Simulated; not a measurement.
# Collinear magnetic orders of Ti2Sb, part 2 of 2

Aim: find out whether Ti2Sb carries moments, and which collinear order costs least.

Plane-wave spin-polarised DFT; first run at LDA; each input names its own settings.

So far. Step 2 (Start 1: ferro ++++): The run ends non-magnetic by the rule used here (no moment over 0.15 μB; the largest is 0.000).

### 4. Start 3: antiferro q=(0,0,1/2) +−+−+−+−

Level of this step: LDA; plane-wave spin-polarised DFT, collinear, default PAW files, self-consistent single point.

Wavevectors q are in fractions of the reciprocal vectors of the first cell as typed.

The cell is doubled to 12 atoms to hold this order.

input.yaml reads:

```yaml
crystal:
  lattice:
    - [-1.960377331, 1.960377331, 7.3682418652]
    - [1.960377331, -1.960377331, 7.3682418652]
    - [3.920754662, 3.920754662, -14.7364837304]
  atoms:
    - { symbol: Ti, position: [0.17098097, 0.17098097, 0.0], spin: 1.0 }
    - { symbol: Ti, position: [0.17098097, 0.17098097, 0.5], spin: -1.0 }
    - { symbol: Ti, position: [0.82901904, 0.82901904, 0.0], spin: 1.0 }
    - { symbol: Ti, position: [0.82901904, 0.82901904, 0.5], spin: -1.0 }
    - { symbol: Ti, position: [0.5, 0.0, 0.25], spin: 1.0 }
    - { symbol: Ti, position: [0.5, 0.0, 0.75], spin: -1.0 }
    - { symbol: Ti, position: [0.0, 0.5, 0.25], spin: 1.0 }
    - { symbol: Ti, position: [0.0, 0.5, 0.75], spin: -1.0 }
    - { symbol: Sb, position: [0.35965668, 0.35965668, 0.0] }
    - { symbol: Sb, position: [0.35965668, 0.35965668, 0.5] }
    - { symbol: Sb, position: [0.64034332, 0.64034332, 0.0] }
    - { symbol: Sb, position: [0.64034332, 0.64034332, 0.5] }
magnetization:
  spin_polarized: true
kpoints:
  mp_grid: { grid: [14, 14, 7] }
hamiltonian:
  xc: lda
scf:
  occupations: { method: fermi_dirac, width: 0.1 }
checkpoint:
  write: ground.run
  compress: false
  write_wavefunctions: false
  write_every: 100000
```

Command:

```bash
$ dft run input.yaml --threads 4 --pin off --max-ram 8192MiB --backend cpu --events-out ev --progress --plain --runs-dir out
```

Numbers of over 12 decimals in the logs are rounded to 6 here.

Output:

```text
basis.fft_grid_basis auto: the FFT boxes are laid along the combinations [[1, 1, 1], [0, 1, 0], [-1, 1, 0]] of the cell's own vectors, 5.545, 7.873 and 5.545 Å long. The dense box has 40×54×40 points. Along the cell's own vectors, as sized, it would have 54×54×108, 3.65 times as many. Of the 4 symmetry operations that the crystal satisfies within crystal.symmetry.tolerance (time reversal apart; of a slab, those that  [...]
Engine: dft, aarch64-unknown-linux-gnu
Pseudopotentials: kind: paw
[...]
SCF iter  12: F=—  HF=-44952.237108 eV  |F-HF|=—  |Δ(HF+E_count)|=   1.34e-8  Δρ=1.71e-6 (↑1.71e-6 ↓1.71e-6)  dr2=7.89e-8  dr2_m=1.22e-10  M=0.000 μB ∫|m|=0.000 μB  β_m=0.96  ethr=2.65e-10  ⟨swp⟩=2.0  Hψ=25028  notcnv=0
SCF iter  13: F=-44952.237108 eV  HF=-44952.237108 eV  |F-HF|=8.83e-9  |Δ(HF+E_count)|=   1.43e-9  Δρ=5.65e-7 (↑5.65e-7 ↓5.65e-7)  dr2=9.29e-9  dr2_m=1.07e-11  M=0.000 μB ∫|m|=0.000 μB  ethr=5.06e-11  ⟨swp⟩=1.0  Hψ=49570  notcnv=0
SCF 1 converged in 13 iterations: F = -44952.237108 eV  dr2 = 9.29e-9
[...]
```

Run time: 5 min. Hardware: 4 threads of Arm Neoverse V2, shared host; peak memory 7 GiB.

The run was cut off at the time limit after its SCF loop had closed; no result of it is taken.

### 5. Run 4 (antiferro q=(1/2,1/2,1/2) +−+−+−−+)

The density is converged from the given moments; the state reached depends on that start.

The cell is doubled to 12 atoms to hold this order.

input.yaml reads:

```yaml
crystal:
  lattice:
    - [-3.920754662, 3.920754662, 14.7364837304]
    - [0.0, 0.0, 14.7364837304]
    - [0.0, 3.920754662, 0.0]
  atoms:
    - { symbol: Ti, position: [0.0, 0.17098097, 0.0], spin: 1.0 }
    - { symbol: Ti, position: [0.5, 0.17098097, 0.0], spin: -1.0 }
    - { symbol: Ti, position: [0.0, 0.82901904, 0.0], spin: 1.0 }
    - { symbol: Ti, position: [0.5, 0.82901904, 0.0], spin: -1.0 }
    - { symbol: Ti, position: [0.0, 0.0, 0.5], spin: 1.0 }
    - { symbol: Ti, position: [0.5, 0.0, 0.5], spin: -1.0 }
    - { symbol: Ti, position: [0.5, 0.5, 0.5], spin: -1.0 }
    - { symbol: Ti, position: [0.0, 0.5, 0.5], spin: 1.0 }
    - { symbol: Sb, position: [0.0, 0.35965668, 0.0] }
    - { symbol: Sb, position: [0.5, 0.35965668, 0.0] }
    - { symbol: Sb, position: [0.0, 0.64034332, 0.0] }
    - { symbol: Sb, position: [0.5, 0.64034332, 0.0] }
magnetization:
  spin_polarized: true
kpoints:
  mp_grid: { grid: [7, 14, 14] }
hamiltonian:
  xc: lda
scf:
  occupations: { method: fermi_dirac, width: 0.1 }
checkpoint:
  write: ground.run
  compress: false
  write_wavefunctions: false
  write_every: 100000
```

Output:

```text
[...]
Crystal: 12 atoms, lattice volume = 226.534 Å³
Basis set: ecut = 420 eV, 4481 PW (Γ)
Bands: 99, of which v1, the nominal top of the filled ones, is band 78 counted from 1 (77 counted from 0)
Symmetry: 8 space group operations
[...]
k-points: 256 of 1372
[...]
Starting moments: Σ|m| = 8 μB on 8 of 12 sites
[...]
k-point 0 ↑: bands = [... 74 lower, 12.7321, 12.7502, 13.2195, 13.2380, 13.5631, 13.5631, 13.7825, 13.7825, ... 17 higher]
  k-point 1 ↑: bands = [... 74 lower, 13.1054, 13.2585, 13.3133, 13.3249, 13.3887, 13.6489, 13.6990, 13.8171, ... 17 higher]
  k-point 2 ↑: bands = [... 74 lower, 13.1982, 13.3032, 13.3819, 13.5308, 13.5606, 13.8547, 13.8667, 13.8784, ... 17 higher]
  k-point 255 ↓: bands = [... 74 lower, 13.6369, 13.6369, 13.8049, 13.8049, 14.4980, 14.4980, 14.5295, 14.5295, ... 17 higher]
[key lines of the parts left out:]
SCF converged after 13 iterations
Magnetization: 0.0000 μB (78.0000 up, 78.0000 down)
Free energy (F): -44952.237109 eV
Fermi energy:    13.673349 eV
```

The job ended after 3.6 min (4 threads; peak memory 5.7 GiB; 14 min of CPU time).

The run ends non-magnetic by the rule used here (no moment over 0.15 μB; the largest is 0.000).

### 6. Start 5: antiferro q=(1/2,1/2,1/2) +−+−+−+−

The cell is doubled to 12 atoms to hold this order.

input.yaml, as its differences from that of step 5:

```diff
@@ -12,4 +12,4 @@
     - { symbol: Ti, position: [0.5, 0.0, 0.5], spin: -1.0 }
-    - { symbol: Ti, position: [0.5, 0.5, 0.5], spin: -1.0 }
-    - { symbol: Ti, position: [0.0, 0.5, 0.5], spin: 1.0 }
+    - { symbol: Ti, position: [0.5, 0.5, 0.5], spin: 1.0 }
+    - { symbol: Ti, position: [0.0, 0.5, 0.5], spin: -1.0 }
     - { symbol: Sb, position: [0.0, 0.35965668, 0.0] }
```

Output:

```text
Engine: dft, aarch64-unknown-linux-gnu
Pseudopotentials: kind: paw
Pseudopotential: Ti, paw, valence charge 12, recommended cutoff 420 eV (normal), Ti.paw
Pseudopotential: Sb, paw, valence charge 15, recommended cutoff 420 eV (normal), Sb.paw
Functional definition: SPW92
  exchange = slater_x
  correlation = pw_c
Crystal: 12 atoms, lattice volume = 226.534 Å³
Basis set: ecut = 420 eV, 4481 PW (Γ)
Bands: 99, of which v1, the nominal top of the filled ones, is band 78 counted from 1 (77 counted from 0)
Symmetry: 16 space group operations
[...]
SCF iter  12: F=—  HF=-44952.237109 eV  |F-HF|=—  |Δ(HF+E_count)|=   1.74e-9  Δρ=7.44e-7 (↑7.44e-7 ↓7.44e-7)  dr2=9.55e-9  dr2_m=1.43e-10  M=0.000 μB ∫|m|=0.000 μB  β_m=0.98  ethr=3.09e-11  ⟨swp⟩=2.1  Hψ=17700  notcnv=0
SCF iter  13: F=-44952.237109 eV  HF=-44952.237109 eV  |F-HF|=6.98e-10  |Δ(HF+E_count)|=   1.17e-9  Δρ=2.02e-7 (↑2.02e-7 ↓2.02e-7)  dr2=7.60e-10  dr2_m=4.35e-12  M=0.000 μB ∫|m|=0.000 μB  ethr=6.12e-12  ⟨swp⟩=1.0  Hψ=32108  notcnv=0
SCF 1 converged in 13 iterations: F = -44952.237109 eV  dr2 = 7.60e-10
[...]
```

Run time: 5 min. Hardware: 4 threads; peak memory 5.7 GiB.

The run was cut off at the time limit after its SCF loop had closed; no result of it is taken.

### 7. What came out

```yaml
lowest_state_found: non-magnetic
starts_that_kept_a_moment: 0 of 2
```

None of the 2 starts keeps a moment, so these runs find no magnetism at this level; orders in larger cells may still exist. The runs' energies spread over under 0.001 meV an atom. Not in the ranking, since the run did not finish: «antiferro +−+−», «antiferro q=(0,0,1/2) +−+−+−+−» and «antiferro q=(1/2,1/2,1/2) +−+−+−+−».

What this leaves open: Only free energies at a smearing of 0.1 eV are compared; with states at the Fermi level the differences shift at zero width. Only 1 distinct end states were reached, which is no proof of the ground state: further patterns and wavevectors are not in the ranking. The cell is a computed entry of a database, at its computed volume; whether it is the phase that this substance takes at low temperature was not checked, so the results belong to this structure alone.

[Logs and program files are shortened in this print: banners, set-up blocks, solver, clock and traceback lines can be left out without a mark of their own.]

[Logs are printed without paths, hosts, clocks, repeated set-up lines and the standing remarks that a program may print on its own settings, such as how far it seeks lower states.]

[Hosts, paths, dates, database ids (printed as entryN), source tags and the programs' standing remarks are cut or masked in the printed files.]

[Where a cell is said to come from a database of computed structures, the database is the Materials Project.]
